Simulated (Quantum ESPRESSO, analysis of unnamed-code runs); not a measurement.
# A hop of Be in Be2C (Fm-3m), charge −2 (Quantum ESPRESSO), part 3 of 3

How high is the barrier when Be changes place in Be2C (Fm-3m)? The case: V_Be hop (2.2 Å), charge −2, in a cell of 81 host atoms with 1 Be taken out.

Quantum ESPRESSO 7.5; Quantum ESPRESSO plane-wave DFT, PBEsol, GBRV 1.5 PBEsol potentials; nudged elastic band between two relaxed defect structures at fixed charge in a uniform background.

So far: Set-up; Relaxation of the start point, charge −2; Relaxation of the end point, charge −2.

## Step 4: Nudged elastic band, charge −2

3 movable images are laid between the ends by interpolation. Each image feels the true force across the path and a spring force along it. The highest image is set to climb to the top of the path.

This step: Quantum ESPRESSO plane-wave DFT, PBEsol, GBRV 1.5 PBEsol potentials; nudged elastic band between two relaxed defect structures at fixed charge in a uniform background.

neb.in

```
BEGIN
BEGIN_PATH_INPUT
&PATH
  restart_mode = 'from_scratch'
  string_method = 'neb'
  nstep_path = 45
  ds = 1.5
  opt_scheme = 'broyden'
  num_of_images = 5
  k_max = 0.3
  k_min = 0.2
  CI_scheme = 'auto'
  path_thr = 0.05
/
END_PATH_INPUT
BEGIN_ENGINE_INPUT
&CONTROL
  prefix = 'pwscf'
  outdir = './tmp'
  pseudo_dir = './pseudo'
  disk_io = 'low'
/
&SYSTEM
  ibrav = 0
  nat = 80
  ntyp = 2
  ecutwfc = 40
  ecutrho = 324
  nbnd = 165
  occupations = 'fixed'
  tot_charge = -2
  nosym = .true.
/
&ELECTRONS
  conv_thr = 8d-08
  electron_maxstep = 100
  mixing_beta = 0.5
/
ATOMIC_SPECIES
Be     9.0122 be_pbesol_v1.4.uspp.F.UPF
C     12.0110 c_pbesol_v1.2.uspp.F.UPF
CELL_PARAMETERS angstrom
   0.0000000000    6.4654437965    6.4654437965
   6.4654437965    0.0000000000    6.4654437965
   6.4654437965    6.4654437965    0.0000000000
BEGIN_POSITIONS
FIRST_IMAGE
ATOMIC_POSITIONS crystal
Be     0.2499215176    0.2494279690    0.2493263183
Be     0.0836951070    0.0827478018    0.0831750935
C      0.0005885563   -0.0003227121   -0.0000725833
Be     0.2634296902    0.2624577198    0.5699141748
Be     0.0836238154    0.0830543858    0.4157221351
C      0.0004775956   -0.0002905423    0.3327119480
Be     0.2499598453    0.2491448923    0.9170452121
Be     0.0871532720    0.0861309176    0.7461063533
C      0.0005561488   -0.0003017513    0.6654528477
Be     0.2632546675    0.5698548204    0.2626704101
Be     0.0836250867    0.4157207639    0.0831706569
C      0.0005886664    0.3324059428   -0.0000147294
Be     0.2633368016    0.5699049552    0.5702670768
Be     0.0870545427    0.4142216910    0.4145108378
C      0.0005861499    0.3325069151    0.3326326906
Be     0.2513351588    0.5820567990    0.9161151640
Be     0.0871514574    0.4142172136    0.7500128301
C     -0.0000379737    0.3337725794    0.6659758593
Be     0.2500202912    0.9167002422    0.2494428067
Be     0.0869618505    0.7460588672    0.0864876736
C      0.0004634798    0.6654054933   -0.0000523015
Be     0.2514292398    0.9160455870    0.5818641857
Be     0.0870311346    0.7496834873    0.4146151253
C     -0.0001694730    0.6657255220    0.3341858033
Be     0.2515140468    0.9158344382    0.9160209704
Be     0.0868732492    0.7461932503    0.7462601710
C     -0.0002505961    0.6657090521    0.6661327155
Be     0.5706078268    0.2626275191    0.2623350251
Be     0.4163746619    0.0830021314    0.0830972834
C      0.3332632850   -0.0003327529   -0.0000654744
Be     0.5708239522    0.2623682387    0.5699984066
Be     0.4149938903    0.0863910409    0.4142042245
C      0.3332472583   -0.0001321127    0.3325127536
Be     0.5828496164    0.2505962197    0.9160701993
Be     0.4151008925    0.0861387290    0.7499926441
C      0.3348113182   -0.0009867839    0.6657430196
Be     0.5707316929    0.5699211842    0.2624506360
Be     0.4149017153    0.4144430963    0.0862242785
C      0.3332021291    0.3325350487   -0.0000700007
Be     0.5832059163    0.5821994075    0.5824608094
C      0.3289791469    0.3283225477    0.3282559862
Be     0.5830042563    0.5824406537    0.9175938345
Be     0.4150458174    0.4140928843    0.7501315394
C      0.3290732929    0.3281374315    0.6801760178
Be     0.5828270213    0.9160786487    0.2506732833
Be     0.4149853726    0.7498187488    0.0864559628
C      0.3346345856    0.6658990074   -0.0009240641
Be     0.5831704861    0.9175727677    0.5823584190
Be     0.4151353584    0.7499250724    0.4142937460
C      0.3290159852    0.6799105579    0.3284491747
Be     0.5827685917    0.9158621445    0.9161405288
Be     0.4181743623    0.7490906100    0.7489404799
C      0.3346708457    0.6658173359    0.6658855876
Be     0.9175829215    0.2491970907    0.2492820233
Be     0.7469159621    0.0862629335    0.0862709580
C      0.6661162234   -0.0002022587   -0.0001812922
Be     0.9168236979    0.2505694858    0.5821510551
Be     0.7505206832    0.0863116310    0.4142656300
C      0.6666278157   -0.0009475413    0.3339085113
Be     0.9169083690    0.2506027694    0.9160300893
Be     0.7469500654    0.0861435331    0.7461953998
C      0.6666182628   -0.0010608485    0.6659414547
Be     0.9167956698    0.5819795523    0.2509027796
Be     0.7506233080    0.4143445627    0.0861883214
C      0.6665824556    0.3339961841   -0.0009434913
Be     0.9183672950    0.5822521520    0.5825604407
Be     0.7507302003    0.4142316134    0.4142494445
C      0.6807575702    0.3282443414    0.3282595018
Be     0.9166990609    0.5819773843    0.9162263333
Be     0.7498917817    0.4173755036    0.7491707920
C      0.6666944820    0.3337866224    0.6659444633
Be     0.9167313935    0.9158311614    0.2509231459
Be     0.7469511080    0.7461626511    0.0863439652
C      0.6665732235    0.6657833576   -0.0007914996
Be     0.9166700463    0.9158401738    0.5821715487
Be     0.7497705156    0.7490041795    0.4176075701
C      0.6666754038    0.6658290701    0.3340276307
Be     0.9170257991    0.9161791247    0.9162726430
Be     0.7497822148    0.7489657392    0.7492560823
C      0.6669269520    0.6660571582    0.6662613263
INTERMEDIATE_IMAGE
ATOMIC_POSITIONS crystal
Be     0.2504071445    0.2498450611    0.2493403924
Be     0.0837281413    0.0828148225    0.0828075888
[... 78 atom lines left out ...]
INTERMEDIATE_IMAGE
ATOMIC_POSITIONS crystal
Be     0.2508927713    0.2502621532    0.2493544665
Be     0.0837611757    0.0828818433    0.0824400841
[... 78 atom lines left out ...]
INTERMEDIATE_IMAGE
ATOMIC_POSITIONS crystal
Be     0.2513783982    0.2506792453    0.2493685406
Be     0.0837942100    0.0829488641    0.0820725794
[... 78 atom lines left out ...]
LAST_IMAGE
ATOMIC_POSITIONS crystal
Be     0.2518640250    0.2510963375    0.2493826148
Be     0.0838272444    0.0830158848    0.0817050747
[... 1 atom line left out ...]
Be     0.4035456127    0.4027733380    0.4296533724
[... 5 atom lines left out ...]
Be     0.2518566565    0.5791103896    0.2494393181
[... 2 atom lines left out ...]
Be     0.2518601419    0.5791063980    0.5852048476
Be     0.0961379053    0.4029809131    0.4293917355
[... 2 atom lines left out ...]
Be     0.0961026175    0.4030311996    0.7371112366
C     -0.0139794141    0.3371900639    0.6712039041
[... 9 atom lines left out ...]
Be     0.5799073055    0.2510555309    0.2494539406
[... 2 atom lines left out ...]
Be     0.5798917375    0.2510622685    0.5852005296
Be     0.4037883916    0.0953245092    0.4293772209
[... 2 atom lines left out ...]
Be     0.4037556933    0.0953413870    0.7370925098
[... 5 atom lines left out ...]
C      0.3378987093    0.3370996633    0.3192979646
[... 2 atom lines left out ...]
C      0.3378981174    0.3371072974    0.6713058402
[... 35 atom lines left out ...]
C      0.6664174807    0.6656094076    0.6667841670
END_POSITIONS
K_POINTS gamma
END_ENGINE_INPUT
END
```

The run is started by

```bash
$ OMP_NUM_THREADS=1 mpirun -n 8 neb.x -ni 2 -inp neb.in > neb.out
```

Log:

```text
[shortened: banners, details of potentials and solvers, and blank lines are left out]
[banner, memory and clock lines left out]
     path-images division:  nimage    =       2
     initial path length           =  3.5947 bohr
     initial inter-image distance  =  0.8987 bohr
     string_method                 =    neb
     restart_mode                  =    from_scratch
     opt_scheme                    =    broyden
     num_of_images                 =    5
     nstep_path                    =    45
     CI_scheme                     =    auto
     first_last_opt                =    F
     use_freezing                  =    F
     ds                            =    1.5000 a.u.
     k_max                         =    0.3000 a.u.
     k_min                         =    0.2000 a.u.
     path_thr                      =    0.0500 eV / A
     ------------------------------ iteration   1 ------------------------------
     activation energy (->) =   0.876123 eV
     activation energy (<-) =   0.876519 eV
     image        energy (eV)        error (eV/A)        frozen
         1     -24465.9455079            0.014820            T
         2     -24465.4776600            1.037695            F
         3     -24465.0693844            0.935847            F
         4     -24465.4794761            1.041433            F
         5     -24465.9459039            0.013270            T
     climbing image =  3
     path length          =  3.595 bohr
     inter-image distance =  0.899 bohr
     ------------------------------ iteration   2 ------------------------------
     activation energy (->) =   0.740757 eV
     activation energy (<-) =   0.741153 eV
     image        energy (eV)        error (eV/A)        frozen
         1     -24465.9455079            0.014820            T
         2     -24465.5050871            0.399530            F
         3     -24465.2047510            0.226275            F
         4     -24465.5057897            0.403523            F
         5     -24465.9459039            0.013270            T
     climbing image =  3
     path length          =  3.606 bohr
[...]
------------------------------ iteration   3 ------------------------------
     activation energy (->) =   0.706828 eV
     activation energy (<-) =   0.707224 eV
     image        energy (eV)        error (eV/A)        frozen
         1     -24465.9455079            0.014820            T
         2     -24465.5074957            0.181681            F
         3     -24465.2386801            0.147980            F
         4     -24465.5075174            0.180564            F
         5     -24465.9459039            0.013270            T
     climbing image =  3
     path length          =  3.625 bohr
[...]
------------------------------ iteration   4 ------------------------------
     activation energy (->) =   0.699410 eV
     activation energy (<-) =   0.699806 eV
     image        energy (eV)        error (eV/A)        frozen
         1     -24465.9455079            0.014820            T
         2     -24465.5106207            0.130417            F
         3     -24465.2460975            0.112031            F
         4     -24465.5103953            0.130885            F
         5     -24465.9459039            0.013270            T
     climbing image =  3
     path length          =  3.633 bohr
[...]
------------------------------ iteration   5 ------------------------------
     activation energy (->) =   0.694762 eV
     activation energy (<-) =   0.695158 eV
     image        energy (eV)        error (eV/A)        frozen
         1     -24465.9455079            0.014820            T
         2     -24465.5148958            0.074872            F
         3     -24465.2507455            0.071246            F
         4     -24465.5144779            0.073204            F
         5     -24465.9459039            0.013270            T
     climbing image =  3
     path length          =  3.645 bohr
[...]
------------------------------ iteration   6 ------------------------------
     activation energy (->) =   0.693310 eV
     activation energy (<-) =   0.693706 eV
     image        energy (eV)        error (eV/A)        frozen
         1     -24465.9455079            0.014820            T
         2     -24465.5176740            0.050875            F
         3     -24465.2521981            0.050568            F
         4     -24465.5171969            0.054917            F
         5     -24465.9459039            0.013270            T
     climbing image =  3
     path length          =  3.650 bohr
[...]
------------------------------ iteration   7 ------------------------------
     activation energy (->) =   0.692227 eV
     activation energy (<-) =   0.692623 eV
     image        energy (eV)        error (eV/A)        frozen
         1     -24465.9455079            0.014820            T
         2     -24465.5204790            0.017959            F
         3     -24465.2532805            0.012394            F
         4     -24465.5199578            0.016731            F
         5     -24465.9459039            0.013270            T
     climbing image =  3
     path length          =  3.661 bohr
     inter-image distance =  0.915 bohr
     neb: convergence achieved in   7 iterations
```

Images along the path:

| image | path (Å) | energy (eV) | Be4: x, y, z (Å) |
| --- | --- | --- | --- |
| 0 | 0.000 | 0.0000 | 5.382, 5.388, 3.400 |
| 1 | 0.531 | 0.4250 | 5.382, 5.387, 3.890 |
| 2 | 0.969 | 0.6922 | 5.382, 5.387, 4.307 |
| 3 | 1.407 | 0.4256 | 5.382, 5.387, 4.723 |
| 4 | 1.938 | -0.0004 | 5.382, 5.387, 5.213 |

Read from the output:

```yaml
barrier_forward: 0.6922 eV
barrier_backward: 0.6926 eV
end_less_start: -3.96e-4 eV
hop_length: 1.813 Å
```

The band met its tolerance of 0.05 eV/Å after 7 iterations, with image 2 on top (the start counts as 0). Be4, which moves farthest between the ends, has 4 C at 1.82 to 1.97 Å nearest at the start and 2 C at 1.64 Å at the top.

## Step 5: Results

```
barrier forward                         : 0.69 eV
barrier backward                        : 0.69 eV
end less start                          : 0.00 eV
hop length                              : 1.81 Å
band iterations, as the log counts them : 7
```

**Reading.** The top of the band lies 0.69 eV above the start and 0.69 eV above the end, which are alike in energy and neighbours. With an assumed prefactor of 1e13 per second it gives one hop a second along this one path at about 270 K; whether such hops link up through the crystal wasn't checked. At the top Be4 stands 1.64 Å from its nearest C, 0.17 Å closer than at the start. The order of the top as a saddle was not checked for all atoms, so a bent path could be lower. No image-charge correction is applied; it largely cancels along a path if the charge stays localised alike. Limits: sampling at the zone centre alone can move energies of charged and open-shell states by tenths of an eV or more in cells of this size.

[Logs are printed without paths, hosts, clocks, repeated set-up lines and the standing remarks that a program may print on its own settings, such as how far it seeks lower states.]

[Hosts, paths, dates, database ids (printed as entryN), source tags and the programs' standing remarks are cut or masked in the printed files.]
